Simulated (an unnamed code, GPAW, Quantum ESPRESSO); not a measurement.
# Monolayer T-TiS2: surface electronic structure, part 4 of 8

Aim: the bands that angle-resolved photoemission would see on monolayer T-TiS2, and the vacuum level.

unnamed code, Quantum ESPRESSO 7.5 and GPAW 26.7.0; DFT, LDA, plane-wave PAW, default files, scalar-relativistic (the session's first sound run).

So far, work function, upper face (eV): step 3 (relaxation) 5.96; step 4 (bands by layer) 5.96.

### 5. The same cell in Quantum ESPRESSO

This step: DFT, LDA, plane waves, ultrasoft GBRV pseudopotentials, scalar-relativistic (Quantum ESPRESSO 7.5).

The main run's cell is run in Quantum ESPRESSO, with other potentials, to see which digits hang on the program.

scf.in

```
&control
  calculation = 'scf'
  prefix = 'pes'
  outdir = './tmp'
  pseudo_dir = './pp'
  tprnfor = .true.
/
&system
  ibrav = 0
  nat = 3
  ntyp = 2
  ecutwfc = 40.0
  ecutrho = 200.0
  occupations = 'smearing'
  nbnd = 20
  smearing = 'fd'
  degauss = 0.00367
/
&electrons
  conv_thr = 1.8e-08
  mixing_beta = 0.3
  electron_maxstep = 120
  mixing_mode = 'local-TF'
/
ATOMIC_SPECIES
S 32.0600 s_lda_v1.4.uspp.F.UPF
Ti 47.8670 ti_lda_v1.4.uspp.F.UPF
CELL_PARAMETERS angstrom
 3.276644616 -0.000000000 -0.000000000
 -1.638322308 2.837657477 0.000000000
 -0.000000000 0.000000000 17.803164278
ATOMIC_POSITIONS crystal
S 0.666666667 0.333333333 0.580177485
Ti 0.333333333 0.666666667 0.499966917
S -0.000000000 -0.000000000 0.419758075
K_POINTS automatic
12 12 1 0 0 0
```

Started as:

```
$ OMP_NUM_THREADS=1 mpirun -n 4 pw.x -nk 4 -in scf.in > scf.out
```

The program printed:

```text
Program PWSCF v.7.5 starts

     This program is part of the open-source Quantum ESPRESSO suite
     for quantum simulation of materials; please cite
         "P. Giannozzi et al., J. Phys.:Condens. Matter 21 395502 (2009);
         "P. Giannozzi et al., J. Phys.:Condens. Matter 29 465901 (2017);
         "P. Giannozzi et al., J. Chem. Phys. 152 154105 (2020);
          URL
     in publications or presentations arising from this work. More details at

     Parallel version (MPI & OpenMP), running on       4 processor cores
     Number of MPI processes:                 4
     Threads/MPI process:                     1

     MPI processes distributed on     1 nodes
     258912 MiB available memory on the printing compute node when the environment starts

     Current dimensions of program PWSCF are:
     Max number of different atomic species (ntypx) = 10
     Max number of k-points (npk) =  40000
     Max angular momentum in pseudopotentials (lmaxx) =  4
     Message from routine setup:
     using ibrav=0 with symmetry is DISCOURAGED, use correct ibrav instead

     K-points division:     npool     =       4
     Subspace diagonalization in iterative solution of the eigenvalue problem:
     a serial algorithm will be used

     G-vector sticks info
     --------------------
     sticks:   dense  smooth     PW     G-vecs:    dense   smooth      PW
     Sum         517     421    121                53203    38211    6375

     Using Slab Decomposition

     bravais-lattice index     =            0
     lattice parameter (alat)  =       6.1920  a.u.
     unit-cell volume          =    1117.0770 (a.u.)^3
     number of atoms/cell      =            3
     number of atomic types    =            2
     number of electrons       =        24.00
     number of Kohn-Sham states=           20
     kinetic-energy cutoff     =      40.0000  Ry
     charge density cutoff     =     200.0000  Ry
     scf convergence threshold =      1.8E-08
     mixing beta               =       0.3000
     number of iterations used =            8  local-TF  mixing
     Exchange-correlation=  SLA  PZ   NOGX NOGC
                           (   1   1   0   0   0   0   0)

     celldm(1)=   6.191961  celldm(2)=   0.000000  celldm(3)=   0.000000
     celldm(4)=   0.000000  celldm(5)=   0.000000  celldm(6)=   0.000000

     crystal axes: (cart. coord. in units of alat)
               a(1) = (   1.000000  -0.000000  -0.000000 )
               a(2) = (  -0.500000   0.866025   0.000000 )
               a(3) = (  -0.000000   0.000000   5.433352 )

     reciprocal axes: (cart. coord. in units 2 pi/alat)
               b(1) = (  1.000000  0.577350  0.000000 )
               b(2) = (  0.000000  1.154701  0.000000 )
               b(3) = (  0.000000  0.000000  0.184048 )

     PseudoPot. # 1 for S  read from file:
     ./pp/s_lda_v1.4.uspp.F.UPF
     Pseudo is Ultrasoft + core correction, Zval =  6.0
     Generated by new atomic code, or converted to UPF format
     Using radial grid of  907 points,  6 beta functions with:
                l(1) =   0
                l(2) =   0
                l(3) =   1
                l(4) =   1
                l(5) =   2
                l(6) =   2
     Q(r) pseudized with  8 coefficients,  rinner =    1.300   1.300   1.300
                                                       1.300   1.300

     PseudoPot. # 2 for Ti read from file:
     ./pp/ti_lda_v1.4.uspp.F.UPF
     Pseudo is Ultrasoft + core correction, Zval = 12.0
     Generated by new atomic code, or converted to UPF format
     Using radial grid of  851 points,  6 beta functions with:
                l(1) =   0
                l(2) =   0
                l(3) =   1
                l(4) =   1
                l(5) =   2
                l(6) =   2
     Q(r) pseudized with  6 coefficients,  rinner =    1.000   1.000   1.000
                                                       1.000   1.000

     atomic species   valence    mass     pseudopotential
     S                 6.00    32.06000     S ( 1.00)
     Ti               12.00    47.86700     Ti( 1.00)

      6 Sym. Ops. (no inversion) found

   Cartesian axes

     site n.     atom                  positions (alat units)
         1        S      tau(   1) = (   0.5000000   0.2886751   3.1523086  )
         2        Ti     tau(   2) = (  -0.0000000   0.5773503   2.7164964  )
         3        S      tau(   3) = (   0.0000000   0.0000000   2.2806935  )

     number of k points=    19  Fermi-Dirac smearing, width (Ry)=  0.0037
                       cart. coord. in units 2pi/alat
        k(    1) = (   0.0000000   0.0000000   0.0000000), wk =   0.0138889
        k(    2) = (   0.0000000   0.0962250   0.0000000), wk =   0.0833333
        k(    3) = (   0.0000000   0.1924501   0.0000000), wk =   0.0833333
        k(    4) = (   0.0000000   0.2886751   0.0000000), wk =   0.0833333
        k(    5) = (   0.0000000   0.3849002   0.0000000), wk =   0.0833333
        k(    6) = (   0.0000000   0.4811252   0.0000000), wk =   0.0833333
        k(    7) = (   0.0000000  -0.5773503   0.0000000), wk =   0.0416667
        k(    8) = (   0.0833333   0.1443376   0.0000000), wk =   0.0833333
        k(    9) = (   0.0833333   0.2405626   0.0000000), wk =   0.1666667
        k(   10) = (   0.0833333   0.3367877   0.0000000), wk =   0.1666667
        k(   11) = (   0.0833333   0.4330127   0.0000000), wk =   0.1666667
        k(   12) = (   0.0833333   0.5292377   0.0000000), wk =   0.1666667
        k(   13) = (   0.1666667   0.2886751   0.0000000), wk =   0.0833333
        k(   14) = (   0.1666667   0.3849002   0.0000000), wk =   0.1666667
        k(   15) = (   0.1666667   0.4811252   0.0000000), wk =   0.1666667
        k(   16) = (   0.1666667   0.5773503   0.0000000), wk =   0.0833333
        k(   17) = (   0.2500000   0.4330127   0.0000000), wk =   0.0833333
        k(   18) = (   0.2500000   0.5292377   0.0000000), wk =   0.1666667
        k(   19) = (   0.3333333   0.5773503   0.0000000), wk =   0.0277778

     Dense  grid:    53203 G-vectors     FFT dimensions: (  27,  27, 160)

     Smooth grid:    38211 G-vectors     FFT dimensions: (  25,  25, 135)

     Check: negative core charge=   -0.000001

     Initial potential from superposition of free atoms

     starting charge      22.9999, renormalised to      24.0000

     negative rho (up, down):  3.824E-03 0.000E+00
     Starting wfcs are   18 randomized atomic wfcs +    2 random wfcs

[...]
total energy              =    -167.70934302 Ry
     estimated scf accuracy    <       0.00122160 Ry

     iteration # 10     ecut=    40.00 Ry     beta= 0.30
     Davidson diagonalization with overlap
     ethr =  5.09E-06,  avg # of iterations =  4.1

     negative rho (up, down):  5.240E-03 0.000E+00

     total energy              =    -167.70917615 Ry
     estimated scf accuracy    <       0.00083728 Ry

     iteration # 11     ecut=    40.00 Ry     beta= 0.30
     Davidson diagonalization with overlap
     ethr =  3.49E-06,  avg # of iterations =  2.8

     negative rho (up, down):  3.878E-03 0.000E+00

     total energy              =    -167.70912311 Ry
     estimated scf accuracy    <       0.00020737 Ry

     iteration # 12     ecut=    40.00 Ry     beta= 0.30
     Davidson diagonalization with overlap
     ethr =  8.64E-07,  avg # of iterations =  4.2

     negative rho (up, down):  3.833E-03 0.000E+00

     total energy              =    -167.70919021 Ry
     estimated scf accuracy    <       0.00001382 Ry

     iteration # 13     ecut=    40.00 Ry     beta= 0.30
     Davidson diagonalization with overlap
     ethr =  5.76E-08,  avg # of iterations =  3.5

     negative rho (up, down):  3.787E-03 0.000E+00

     total energy              =    -167.70918458 Ry
     estimated scf accuracy    <       0.00001267 Ry

     iteration # 14     ecut=    40.00 Ry     beta= 0.30
     Davidson diagonalization with overlap
     ethr =  5.28E-08,  avg # of iterations =  2.5

     negative rho (up, down):  3.738E-03 0.000E+00

     total energy              =    -167.70918835 Ry
     estimated scf accuracy    <       0.00000859 Ry

     iteration # 15     ecut=    40.00 Ry     beta= 0.30
     Davidson diagonalization with overlap
     ethr =  3.58E-08,  avg # of iterations =  1.8

     negative rho (up, down):  3.727E-03 0.000E+00

     total energy              =    -167.70918871 Ry
     estimated scf accuracy    <       0.00000123 Ry

     iteration # 16     ecut=    40.00 Ry     beta= 0.30
     Davidson diagonalization with overlap
     ethr =  5.11E-09,  avg # of iterations =  4.0

     negative rho (up, down):  3.731E-03 0.000E+00

     End of self-consistent calculation

          k = 0.0000 0.0000 0.0000 (  4783 PWs)   bands (ev):

   -57.9819 -34.5762 -34.4799 -34.4799 -15.0996 -13.7930  -6.2116  -3.9092
    -3.9092  -2.8959  -0.8830  -0.8830  -0.6725  -0.6725  -0.2016   2.8171
     2.8171   3.8150   4.1741   4.7470

          k = 0.0000 0.0962 0.0000 (  4799 PWs)   bands (ev):

   -57.9804 -34.5732 -34.4943 -34.4831 -15.0036 -13.7578  -6.1031  -4.2657
    -3.8764  -2.6101  -1.7455  -1.4164  -0.4935  -0.1577   0.0562   2.4698
     2.7409   3.9565   4.3128   4.9064

          k = 0.0000 0.1925 0.0000 (  4757 PWs)   bands (ev):

   -57.9763 -34.5652 -34.5332 -34.4918 -14.7285 -13.6587  -5.7940  -4.8364
    -3.8052  -3.0159  -2.2990  -1.9511  -0.6274   0.3064   0.4102   1.9909
     2.6162   4.3491   4.7046   5.3177

          k = 0.0000 0.2887 0.0000 (  4763 PWs)   bands (ev):

   -57.9706 -34.5865 -34.5537 -34.5037 -14.3164 -13.5143  -5.4405  -5.2420
    -4.2890  -3.7727  -2.3753  -2.3004  -0.8870   0.5427   0.6670   2.0234
     2.6001   4.9497   5.2650   5.9057

          k = 0.0000 0.3849 0.0000 (  4785 PWs)   bands (ev):

   -57.9650 -34.6387 -34.5426 -34.5156 -13.8546 -13.3473  -5.9021  -5.2951
    -4.7266  -3.8368  -2.8007  -2.4262  -1.1114   0.6044   0.8706   2.5368
     2.6897   5.3119   5.8937   6.2737

          k = 0.0000 0.4811 0.0000 (  4770 PWs)   bands (ev):

   -57.9609 -34.6767 -34.5345 -34.5242 -13.5070 -13.1662  -6.5757  -5.5640
    -4.3894  -3.9367  -3.1725  -2.4248  -1.2492   0.6120   1.0293   2.7824
     3.1016   5.0081   5.6127   6.7699

          k = 0.0000-0.5774 0.0000 (  4752 PWs)   bands (ev):

   -57.9594 -34.6905 -34.5315 -34.5274 -13.4001 -13.0586  -6.8703  -5.5999
    -4.3272  -3.9806  -3.2447  -2.4115  -1.3036   0.6139   1.0890   2.8180
     3.3254   4.8993   5.4081   6.5249

          k = 0.0833 0.1443 0.0000 (  4755 PWs)   bands (ev):

   -57.9776 -34.5677 -34.5202 -34.4898 -14.8179 -13.6906  -5.8932  -4.6782
    -3.8486  -2.5280  -2.3800  -1.9855  -0.4267   0.0750   0.3673   2.1806
     2.5234   4.2229   4.5793   5.1895

          k = 0.0833 0.2406 0.0000 (  4758 PWs)   bands (ev):

[...]
2.3775   4.7224   5.0700   5.6833

          k = 0.0833 0.3368 0.0000 (  4775 PWs)   bands (ev):

[...]
2.6351   5.3846   5.6467   6.3388

          k = 0.0833 0.4330 0.0000 (  4780 PWs)   bands (ev):

[...]
3.0198   5.4352   6.1922   6.4452

          k = 0.0833 0.5292 0.0000 (  4780 PWs)   bands (ev):

[...]
3.2518   5.2572   5.7014   6.9396

          k = 0.1667 0.2887 0.0000 (  4774 PWs)   bands (ev):

[...]
2.5704   5.3189   5.6010   6.2416

          k = 0.1667 0.3849 0.0000 (  4774 PWs)   bands (ev):

[...]
2.9765   5.9008   6.1473   6.9127

          k = 0.1667 0.4811 0.0000 (  4779 PWs)   bands (ev):

[...]
3.1443   5.8361   6.4333   7.0513

          k = 0.1667 0.5774 0.0000 (  4766 PWs)   bands (ev):

   -57.9581 -34.6722 -34.5610 -34.5290 -13.2583 -13.0431  -6.5307  -5.6193
    -4.3678  -4.1621  -3.6538  -3.3299  -0.4260   0.6698   0.8828   2.1618
     3.1064   5.9114   6.0845   7.5694

          k = 0.2500 0.4330 0.0000 (  4756 PWs)   bands (ev):

   -57.9594 -34.6500 -34.5687 -34.5315 -13.3146 -13.1849  -5.8925  -5.7207
    -4.4701  -4.1034  -4.0935  -3.1612  -0.0266   0.3737   0.8731   1.8176
     3.0956   6.2503   6.4620   7.2813

          k = 0.2500 0.5292 0.0000 (  4762 PWs)   bands (ev):

   -57.9573 -34.6516 -34.5904 -34.5276 -13.1443 -13.0654  -6.1037  -5.6812
    -4.8897  -4.1606  -3.8311  -3.5101   0.0148   0.5706   0.7738   2.0242
     2.8745   6.3506   6.6105   7.2472

          k = 0.3333 0.5774 0.0000 (  4764 PWs)   bands (ev):

   -57.9565 -34.6253 -34.6253 -34.5262 -13.0524 -13.0524  -5.7118  -5.7117
    -5.5060  -4.0818  -3.7492  -3.7492   0.2220   0.6075   0.6075   2.3920
     2.3920   6.3759   7.1835   7.1836

     the Fermi energy is    -1.3151 ev

!    total energy              =    -167.70918910 Ry
     estimated scf accuracy    <          5.6E-09 Ry
     smearing contrib. (-TS)   =      -0.00040223 Ry
     internal energy E=F+TS    =    -167.70878687 Ry

     The total energy is F=E-TS. E is the sum of the following terms:
     one-electron contribution =    -789.84405314 Ry
     hartree contribution      =     395.15604681 Ry
     xc contribution           =     -34.76354411 Ry
     ewald contribution        =     261.74276358 Ry

     convergence has been achieved in  16 iterations

     negative rho (up, down):  3.731E-03 0.000E+00

     Forces acting on atoms (cartesian axes, Ry/au):

     atom    1 type  1   force =     0.00000000    0.00000000    0.00378332
     atom    2 type  2   force =     0.00000000    0.00000000    0.00000916
     atom    3 type  1   force =     0.00000000    0.00000000   -0.00379247

     Total force =     0.005357     Total SCF correction =     0.000054

     XML data file, charge density, pseudopotentials, collected wavefunctions

     Called by init_run:

     Called by electrons:

     Called by c_bands:

     Called by *egterg:

     Called by h_psi:

     General routines

     Parallel routines

=------------------------------------------------------------------------------=
   JOB DONE.
=------------------------------------------------------------------------------=
```

Numbers from this step:

```yaml
free_energy: -2281.7998 eV
fermi_energy: -1.315 eV
```

### 6. Quantum ESPRESSO: planar potential

pp.x writes the bare plus Hartree potential and average.x takes its planar mean, whose flat part in the vacuum is the vacuum level.

pp.in

```
&inputpp
  prefix = 'pes'
  outdir = './tmp'
  filplot = 'v.dat'
  plot_num = 11
/
```

average.in

```
1
v.dat
1.0
400
3
3.779
```

Started as:

```
$ OMP_NUM_THREADS=1 pp.x -in pp.in > pp.out
$ OMP_NUM_THREADS=1 average.x < average.in > average.out
```

The program printed:

```text
[banner, memory and clock lines left out]
Program POST-PROC v.7.5 starts

          URL

     ./tmp/pes.save/

     IMPORTANT: XC functional enforced from input :
     Exchange-correlation= PZ
                           (   1   1   0   0   0   0   0)
     Any further DFT definition will be discarded
     Please, verify this is what you really want

     G-vector sticks info

     Check: negative core charge=   -0.000001

     negative rho (up, down):  3.731E-03 0.000E+00

     Calling punch_plot, plot_num =  11
     Writing data to file  v.dat
     Message from routine chdens:
     namelist plot not found or invalid, exiting
```

Numbers from this step:

```
work function, upper face : 5.961 eV
work function, lower face : 5.961 eV
```

From the Fermi level. Planar mean, electrostatic potential against z:

z (Å), planar mean, electrostatic potential (eV) and a bar from the least value:
```
        0        6.0 ##############################
        1        6.0 ##############################
        2        6.0 ##############################
        3        6.0 ##############################
        4        6.0 ##############################
        5        5.9 ##############################
        6        5.5 #############################
        7       -4.1 ################
        8       -6.8 ############
        9      -15.0 
       10       -9.8 #######
       11        0.2 ######################
       12        5.7 ##############################
       13        6.0 ##############################
       14        6.0 ##############################
       15        6.0 ##############################
       16        6.0 ##############################
       17        6.0 ##############################
```

(Part 4 of 8 ends here.)

[Logs are printed without paths, hosts, clocks, repeated set-up lines and the standing remarks that a program may print on its own settings, such as how far it seeks lower states.]

[Hosts, paths, dates, database ids (printed as entryN), source tags and the programs' standing remarks are cut or masked in the printed files.]

[Maps of the electrostatic potential energy from the unnamed code leave out the sawtooth potential of an applied field or a dipole correction, so their vacuum need not be flat; work functions include it.]
